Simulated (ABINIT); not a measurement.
# AlN (P6_3/mmc): G0W0 in ABINIT against the k mesh, part 2 of 2

Aim: move the k mesh of a G0W0 run on AlN (P6_3/mmc) over a wide range.

ABINIT 10.8.3; LDA and many-body steps on it, plane waves. Known limits of the many-body steps: not at the basis limit; coarse k mesh.

So far. Step 5 (Empty states on the mesh, 6×6×4 mesh, 28 bands): On this mesh the gap is 3.298 eV. Step 6 (Screening, 3×3×1 mesh, 24 bands, screening to 106.1 eV): Local fields lower ε∞ by 7 %. On a Γ-centred mesh this coarse the value itself is usually too large, while a short band sum pulls it down.

## Step 8: Screening, 3×3×2 mesh, 24 bands, screening to 106.1 eV

This step: RPA screening on LDA, plane waves, norm-conserving pseudopotentials.

Contents of run.abi:

```
acell 3*1.0 Angstrom
rprim 
  3.312115741816 -0.000000000004 0.000000000000
  -1.656057870905 2.868376372688 0.000000000000
  0.000000000000 0.000000000000 4.187563000000
ntypat 2
znucl 13 7
natom 4
typat 1 1 2 2
xred 
  0.333333333333 0.666666666667 0.750000000000
  0.666666666667 0.333333333333 0.250000000000
  0.333333333333 0.666666666667 0.250000000000
  0.666666666667 0.333333333333 0.750000000000
pp_dirpath "pseudos"
pseudos "Al.upf, N.upf"
ecut 36
ngkpt 3 3 2
nshiftk 1
shiftk 0 0 0
kptopt 1
chksymbreak 0
istwfk *1
occopt 1
irdwfk 1
optdriver 3
nband 24
ecuteps 3.9
inclvkb 2
awtr 1
symchi 1
indata_prefix "in"
outdata_prefix "out"
tmpdata_prefix "tmp"
```

Run with:

```bash
OMP_NUM_THREADS=1 mpirun -n 4 abinit run.abi > log
```

Numbers of over 12 decimals in the logs are rounded to 6 here.

Output:

```text
.Version 10.8.3 of ABINIT. v10.8.2 released Aug 2026.

 Symmetries : space group P6_3/m m c (#194); Bravais hP (primitive hexag.)
[... echo of the input left out ...]
== DATASET  1 ==================================================================
-   mpi_nproc: 4, omp_nthreads: 1 (-1 if OMP is not activated)

--- !DatasetInfo
iteration_state: {dtset: 1, }
dimensions: {natom: 4, nkpt: 6, mband: 24, nsppol: 1, nspinor: 1, nspden: 1, mpw: 2794, }
cutoff_energies: {ecut:  36.0, pawecutdg:  -1.0, }
electrons: {nelect:   1.60000000E+01, charge:   0.00000000E+00, occopt:   1.00000000E+00, tsmear:   1.00000000E-02, }

 SCREENING: Calculation of the susceptibility and dielectric matrices

 Based on a program developped by R.W. Godby, V. Olevano, G. Onida, and L. Reining.
 Incorporated in ABINIT by V. Olevano, G.-M. Rignanese, and M. Torrent.
.Using double precision arithmetic ; gwpc =  8

[... cell and pseudopotentials left out ...]
--------------------------------------------------------------------------------

 ==== K-mesh for the wavefunctions ====
 Number of points in the irreducible wedge :     6
[... list of points left out ...]
 Together with 24 symmetry operations and time-reversal symmetry
 yields    18 points in the full Brillouin Zone.

 ==== Q-mesh for the screening function ====
 Number of points in the irreducible wedge :     6
[... list of points left out ...]
 Together with 24 symmetry operations and time-reversal symmetry
 yields    18 points in the full Brillouin Zone.

 setmesh: FFT mesh size selected  =    24x   24x   30
          total number of points  =        17280

 vcoul_init : cutoff-mode = AUXILIARY_FUNCTION
 q-points for optical limit:   1
     1)      0.000010    0.000020    0.000030

- screening: taking advantage of time-reversal symmetry
- Maximum band index for partially occupied states nbvw = 8
- Remaining bands to be divided among processors   nbcw = 16
- Number of bands treated by each node ~4

 Number of electrons calculated from density =   16.0000; Expected =   16.0000
 average of density, n =  0.059596
 r_s =    1.5882
 omega_plasma =   23.5486 [eV]

 calculating chi0 at frequencies [eV] :
  1    0.000000E+00    0.000000E+00
  2    0.000000E+00    2.354864E+01

--------------------------------------------------------------------------------
  q-point number  1        q = ( 0.000000, 0.000000, 0.000000) [r.l.u.]
--------------------------------------------------------------------------------
[... chi0 elements left out ...]
 For q-point:  0.000010 0.000020 0.000030
  dielectric constant =   4.8214
  dielectric constant without local fields =   5.2320

  Average fulfillment of the sum rule on Im[epsilon] for q-point    1 :     30.39  [%]
[... wings left out ...]
  q-point number  2        q = ( 0.333333, 0.000000, 0.000000) [r.l.u.]
--------------------------------------------------------------------------------
[... chi0 elements left out ...]
  Average fulfillment of the sum rule on Im[epsilon] for q-point    2 :     48.86  [%]

 [... 4 further q-points ...]
```

It took 2.4 s on 4 MPI ranks of Arm Neoverse V2, shared host; peak memory 0.1 GiB; 9.4 s of CPU time.

Numbers from this step:

```yaml
eps_infinity_with_local_fields_on_this_mesh_along_the_program_s_q_direction: 4.821
the_same_without_local_fields: 5.232
plasma_frequency: 23.55 eV
plane_waves_in_the_screening_matrix: 97
```

## Step 9: 3×3×2

The self-energy is evaluated for the states that the input lists, and the levels follow from it, in one-shot runs by the linearised quasiparticle equation.

This step: G0W0 on LDA, plane waves, norm-conserving pseudopotentials.

Edit run.abi of step 8 so:

```diff
@@ -25,8 +25,15 @@
 irdwfk 1
-optdriver 3
+optdriver 4
 nband 24
+gwcalctyp 0
+ecutsigx 36
+symsigma 1
+nkptgw 1
+kptgw 
+  0.0000000000 0.0000000000 0.0000000000
+bdgw 
+  6 10
 ecuteps 3.9
-inclvkb 2
-awtr 1
-symchi 1
+irdscr 1
+ppmodel 1
 indata_prefix "in"
```

Output:

```text
.Version 10.8.3 of ABINIT. v10.8.2 released Aug 2026.

 Symmetries : space group P6_3/m m c (#194); Bravais hP (primitive hexag.)
[... echo of the input left out ...]
== DATASET  1 ==================================================================
-   mpi_nproc: 4, omp_nthreads: 1 (-1 if OMP is not activated)

--- !DatasetInfo
iteration_state: {dtset: 1, }
dimensions: {natom: 4, nkpt: 6, mband: 24, nsppol: 1, nspinor: 1, nspden: 1, mpw: 2794, }
cutoff_energies: {ecut:  36.0, pawecutdg:  -1.0, }
electrons: {nelect:   1.60000000E+01, charge:   0.00000000E+00, occopt:   1.00000000E+00, tsmear:   1.00000000E-02, }

 SIGMA: Calculation of the GW corrections

 Based on a program developped by R.W. Godby, V. Olevano, G. Onida, and L. Reining.
 Incorporated in ABINIT by V. Olevano, G.-M. Rignanese, and M. Torrent.
.Using double precision arithmetic ; gwpc =  8

[... cell and pseudopotentials left out ...]
--------------------------------------------------------------------------------

 ==== K-mesh for the wavefunctions ====
 Number of points in the irreducible wedge :     6
[... list of points left out ...]
 Together with 24 symmetry operations and time-reversal symmetry
 yields    18 points in the full Brillouin Zone.

 ==== Q-mesh for screening function ====
 Number of points in the irreducible wedge :     6
[... list of points left out ...]
 Together with 24 symmetry operations and time-reversal symmetry
 yields    18 points in the full Brillouin Zone.

 vcoul_init : cutoff-mode = AUXILIARY_FUNCTION
 q-points for optical limit:   1
     1)      0.000010    0.000020    0.000030
 setmesh: FFT mesh size selected  =    36x   36x   48
          total number of points  =        62208

 Number of electrons calculated from density =   16.0000; Expected =   16.0000
[...]
number of q-points in IBZ                           6
 number of symmetry operations                      24
 number of k-points in BZ                           18
 number of q-points in BZ                           18
 number of frequencies for dSigma/dE                 9
 frequency step for dSigma/dE [eV]                0.25
 number of omega for Sigma on real axis              0
 max omega for Sigma on real axis  [eV]           0.00
 zcut for avoiding poles [eV]                     0.10

 EPSILON^-1 parameters (SCR file):
 dimension of the eps^-1 matrix on file             97
 dimension of the eps^-1 matrix used                97
 number of plane-waves for wavefunctions          2763
 number of bands                                    24
 number of q-points in IBZ                           6
 number of frequencies                               2
 number of real frequencies                          1
 number of imag frequencies                          1

 matrix elements of self-energy operator (all in [eV])

 Perturbative Calculation

--- !SelfEnergy_ee
iteration_state: {dtset: 1, }
kpoint     : [   0.000,    0.000,    0.000, ]
spin       : 1
KS_gap     :    3.298
QP_gap     :    4.492
Delta_QP_KS:    1.194
data: !SigmaeeData |
     Band     E0 <VxcDFT>   SigX SigC(E0)      Z dSigC/dE  Sig(E)    E-E0       E
        6   5.877 -16.550 -20.610   4.133   0.797  -0.255 -16.492   0.058   5.935
        7   5.877 -16.550 -20.610   4.133   0.797  -0.255 -16.492   0.058   5.935
        8   7.479 -17.371 -20.916   3.877   0.799  -0.251 -17.106   0.265   7.744
        9  10.777 -12.544  -7.617  -3.157   0.825  -0.212 -11.085   1.459  12.236
       10  11.740 -10.531  -5.315  -3.359   0.838  -0.193  -8.975   1.556  13.295

== END DATASET(S) ==============================================================
================================================================================

 -outvars: echo values of variables after computation  --------
           etotal      0.0000000000E+00
            nband          24
             nkpt           6
          spgroup         194
 [... the other variables as echoed above ...]

 Calculation completed.
```

Elapsed: 2 s, on 4 MPI ranks; peak memory 0.11 GiB.

This step gave:

```
G0W0 gap on the points computed              : 4.492 eV
starting gap on the mesh                     : 3.298 eV
k of the valence top                         : 0, 0, 0
k of the conduction bottom                   : 0, 0, 0
Z at the valence top                         : 0.799
Z at the conduction bottom                   : 0.825
least direct G0W0 gap on the computed points : 4.492 eV
```

The gap on the mesh goes from 3.30 eV to 4.49 eV, a correction of +1.19 eV.

## Step 10: Screening, 3×3×4 mesh, 24 bands, screening to 106.1 eV

This step: RPA screening on LDA, plane waves, norm-conserving pseudopotentials.

Edit run.abi of step 9 so:

```diff
@@ -17,3 +17,3 @@
 ecut 36
-ngkpt 3 3 2
+ngkpt 3 3 4
 nshiftk 1
@@ -25,15 +25,8 @@
 irdwfk 1
-optdriver 4
+optdriver 3
 nband 24
-gwcalctyp 0
-ecutsigx 36
-symsigma 1
-nkptgw 1
-kptgw 
-  0.0000000000 0.0000000000 0.0000000000
-bdgw 
-  6 10
 ecuteps 3.9
-irdscr 1
-ppmodel 1
+inclvkb 2
+awtr 1
+symchi 1
 indata_prefix "in"
```

Output:

```text
.Version 10.8.3 of ABINIT. v10.8.2 released Aug 2026.

 Symmetries : space group P6_3/m m c (#194); Bravais hP (primitive hexag.)
[... echo of the input left out ...]
== DATASET  1 ==================================================================
-   mpi_nproc: 4, omp_nthreads: 1 (-1 if OMP is not activated)

--- !DatasetInfo
iteration_state: {dtset: 1, }
dimensions: {natom: 4, nkpt: 9, mband: 24, nsppol: 1, nspinor: 1, nspden: 1, mpw: 2799, }
cutoff_energies: {ecut:  36.0, pawecutdg:  -1.0, }
[...]
--------------------------------------------------------------------------------
[... chi0 elements left out ...]
 For q-point:  0.000010 0.000020 0.000030
  dielectric constant =   4.7402
  dielectric constant without local fields =   5.1496

  Average fulfillment of the sum rule on Im[epsilon] for q-point    1 :     30.22  [%]
[... wings left out ...]
  q-point number  2        q = ( 0.333333, 0.000000, 0.000000) [r.l.u.]
--------------------------------------------------------------------------------
[... chi0 elements left out ...]
  Average fulfillment of the sum rule on Im[epsilon] for q-point    2 :     48.91  [%]

 [... 7 further q-points ...]
```

It took 3.3 s on 4 MPI ranks; peak memory 0.46 GiB; 13 s of CPU time.

Numbers from this step:

```
ε∞ with local fields, on this mesh, along the program's q direction : 4.740
the same without local fields                                       : 5.150
plasma frequency                                                    : 23.55 eV
plane waves in the screening matrix                                 : 97
```

## Step 11: 3×3×4

This step: G0W0 on LDA, plane waves, norm-conserving pseudopotentials.

Edit run.abi of step 10 so:

```diff
@@ -25,8 +25,15 @@
 irdwfk 1
-optdriver 3
+optdriver 4
 nband 24
+gwcalctyp 0
+ecutsigx 36
+symsigma 1
+nkptgw 1
+kptgw 
+  0.0000000000 0.0000000000 0.0000000000
+bdgw 
+  6 10
 ecuteps 3.9
-inclvkb 2
-awtr 1
-symchi 1
+irdscr 1
+ppmodel 1
 indata_prefix "in"
```

Output:

```text
.Version 10.8.3 of ABINIT. v10.8.2 released Aug 2026.

 Symmetries : space group P6_3/m m c (#194); Bravais hP (primitive hexag.)
[... echo of the input left out ...]
== DATASET  1 ==================================================================
-   mpi_nproc: 4, omp_nthreads: 1 (-1 if OMP is not activated)

--- !DatasetInfo
iteration_state: {dtset: 1, }
dimensions: {natom: 4, nkpt: 9, mband: 24, nsppol: 1, nspinor: 1, nspden: 1, mpw: 2799, }
cutoff_energies: {ecut:  36.0, pawecutdg:  -1.0, }
[...]
8   7.479 -17.370 -20.617   3.653   0.803  -0.245 -17.043   0.327   7.806
        9  10.777 -12.544  -7.781  -2.981   0.828  -0.208 -11.068   1.476  12.253
       10  11.740 -10.532  -5.350  -3.283   0.841  -0.189  -8.935   1.596  13.336

== END DATASET(S) ==============================================================
================================================================================

 -outvars: echo values of variables after computation  --------
           etotal      0.0000000000E+00
            nband          24
             nkpt           9
          spgroup         194
 [... the other variables as echoed above ...]

 Calculation completed.
```

Wall time 2.1 s (4 MPI ranks); peak memory 0.12 GiB.

This step gave:

* G0W0 gap on the points computed: 4.447 eV
* starting gap on the mesh: 3.298 eV
* k of the valence top: 0, 0, 0
* k of the conduction bottom: 0, 0, 0
* least direct G0W0 gap on the computed points: 4.447 eV

Against the run before, the gap moves by −0.045 eV.

## Step 12: Screening, 6×6×4 mesh, 24 bands, screening to 106.1 eV

This step: RPA screening on LDA, plane waves, norm-conserving pseudopotentials.

Edit run.abi of step 11 so:

```diff
@@ -17,3 +17,3 @@
 ecut 36
-ngkpt 3 3 4
+ngkpt 6 6 4
 nshiftk 1
@@ -25,15 +25,8 @@
 irdwfk 1
-optdriver 4
+optdriver 3
 nband 24
-gwcalctyp 0
-ecutsigx 36
-symsigma 1
-nkptgw 1
-kptgw 
-  0.0000000000 0.0000000000 0.0000000000
-bdgw 
-  6 10
 ecuteps 3.9
-irdscr 1
-ppmodel 1
+inclvkb 2
+awtr 1
+symchi 1
 indata_prefix "in"
```

Output:

```text
.Version 10.8.3 of ABINIT. v10.8.2 released Aug 2026.

 Symmetries : space group P6_3/m m c (#194); Bravais hP (primitive hexag.)
[... echo of the input left out ...]
== DATASET  1 ==================================================================
-   mpi_nproc: 4, omp_nthreads: 1 (-1 if OMP is not activated)

--- !DatasetInfo
iteration_state: {dtset: 1, }
dimensions: {natom: 4, nkpt: 21, mband: 24, nsppol: 1, nspinor: 1, nspden: 1, mpw: 2799, }
cutoff_energies: {ecut:  36.0, pawecutdg:  -1.0, }
[...]
--------------------------------------------------------------------------------
[... chi0 elements left out ...]
 For q-point:  0.000010 0.000020 0.000030
  dielectric constant =   4.4366
  dielectric constant without local fields =   4.8256

  Average fulfillment of the sum rule on Im[epsilon] for q-point    1 :     30.34  [%]
[... wings left out ...]
  q-point number  2        q = ( 0.166667, 0.000000, 0.000000) [r.l.u.]
--------------------------------------------------------------------------------
[... chi0 elements left out ...]
  Average fulfillment of the sum rule on Im[epsilon] for q-point    2 :     63.03  [%]

 [... 19 further q-points ...]
```

It took 13 s on 4 MPI ranks; peak memory 0.67 GiB.

Numbers from this step:

```yaml
eps_infinity_with_local_fields_on_this_mesh_along_the_program_s_q_direction: 4.437
the_same_without_local_fields: 4.826
plasma_frequency: 23.55 eV
plane_waves_in_the_screening_matrix: 97
```

## Step 13: 6×6×4

This step: G0W0 on LDA, plane waves, norm-conserving pseudopotentials.

Edit run.abi of step 12 so:

```diff
@@ -25,8 +25,15 @@
 irdwfk 1
-optdriver 3
+optdriver 4
 nband 24
+gwcalctyp 0
+ecutsigx 36
+symsigma 1
+nkptgw 1
+kptgw 
+  0.0000000000 0.0000000000 0.0000000000
+bdgw 
+  6 10
 ecuteps 3.9
-inclvkb 2
-awtr 1
-symchi 1
+irdscr 1
+ppmodel 1
 indata_prefix "in"
```

Output:

```text
.Version 10.8.3 of ABINIT. v10.8.2 released Aug 2026.

 Symmetries : space group P6_3/m m c (#194); Bravais hP (primitive hexag.)
[... echo of the input left out ...]
== DATASET  1 ==================================================================
-   mpi_nproc: 4, omp_nthreads: 1 (-1 if OMP is not activated)

--- !DatasetInfo
iteration_state: {dtset: 1, }
dimensions: {natom: 4, nkpt: 21, mband: 24, nsppol: 1, nspinor: 1, nspden: 1, mpw: 2799, }
cutoff_energies: {ecut:  36.0, pawecutdg:  -1.0, }
[...]
8   7.479 -17.371 -21.074   3.813   0.800  -0.250 -17.283   0.088   7.567
        9  10.777 -12.551  -7.908  -3.012   0.826  -0.210 -11.203   1.348  12.124
       10  11.740 -10.541  -5.492  -3.279   0.840  -0.191  -9.055   1.486  13.226

== END DATASET(S) ==============================================================
================================================================================

 -outvars: echo values of variables after computation  --------
           etotal      0.0000000000E+00
            nband          24
             nkpt          21
          spgroup         194
 [... the other variables as echoed above ...]

 Calculation completed.
```

Elapsed: 2.4 s, on 4 MPI ranks; peak memory 0.18 GiB; 9.3 s of CPU time.

This step gave:

| Item | Value |
| --- | --- |
| G0W0 gap on the points computed | 4.557 eV |
| starting gap on the mesh | 3.298 eV |
| k of the valence top | 0, 0, 0 |
| k of the conduction bottom | 0, 0, 0 |
| least direct G0W0 gap on the computed points | 4.557 eV |

Against the run before, the gap moves by +0.110 eV.

## Step 14: The runs together

Times are wall times on 4 MPI ranks of Arm Neoverse V2, shared host, good to a factor of about two. A run's time includes the screening step that it read.

```
  run   mesh  bands  screening cutoff (eV)  DFT gap (eV)  gap on the mesh (eV)  direct (eV)  ε∞ used   time
3×3×1  3×3×1     24                  106.1         3.298                 4.438        4.438     5.24  3.9 s
3×3×2  3×3×2     24                  106.1         3.298                 4.492        4.492     4.82  4.4 s
3×3×4  3×3×4     24                  106.1         3.298                 4.447        4.447     4.74  5.4 s
6×6×4  6×6×4     24                  106.1         3.298                 4.557        4.557     4.44   16 s
```

## Step 15: Outcome

```json
{"3×3×1": "4.438 eV", "3×3×2": "4.492 eV", "3×3×4": "4.447 eV", "6×6×4": "4.557 eV", "known limits": "not at the basis limit; coarse k mesh"}
```

What this shows: The setting moved: k mesh. From 3×3×1 to 6×6×4 the gap moves by +0.12 eV, for 4.0 times the time. The last step still moves it by +0.110 eV. Bands and screening cutoff are coupled, so a series along one setting does not show full convergence. Bands and cutoff are finite, so the gap is not at the basis limit. The miss can reach some tenths of an eV and take either sign; the mesh is an error of its own. In the G0W0 runs levels were corrected at 1 k point alone, so a gap called «on the mesh» is the least over those, and an edge elsewhere would be missed. The 3×3×1 mesh is coarse for this cell, which bears on the long-range parts of exchange and screening.

[Paths, hosts, dates, memory and timing lines, banners, echoed tables and standing remarks are left out of the program output.]

[Logs are printed without paths, hosts, clocks, repeated set-up lines and the standing remarks that a program may print on its own settings, such as how far it seeks lower states.]

[Runs of the session that timed out or met a known fault of the program may be left out.]

[Hosts, paths, dates, database ids (printed as entryN), source tags and the programs' standing remarks are cut or masked in the printed files.]

[G0W0 gaps are taken among the corrected bands and points alone; a level outside them can change the order at an edge.]

[Where the unnamed code stands beside ABINIT at settings called matched, ABINIT's density can come from a denser mesh and the files from another edition; pairs whose starting gaps differed by over 0.03 eV were left out, so agreement reads better than it is.]
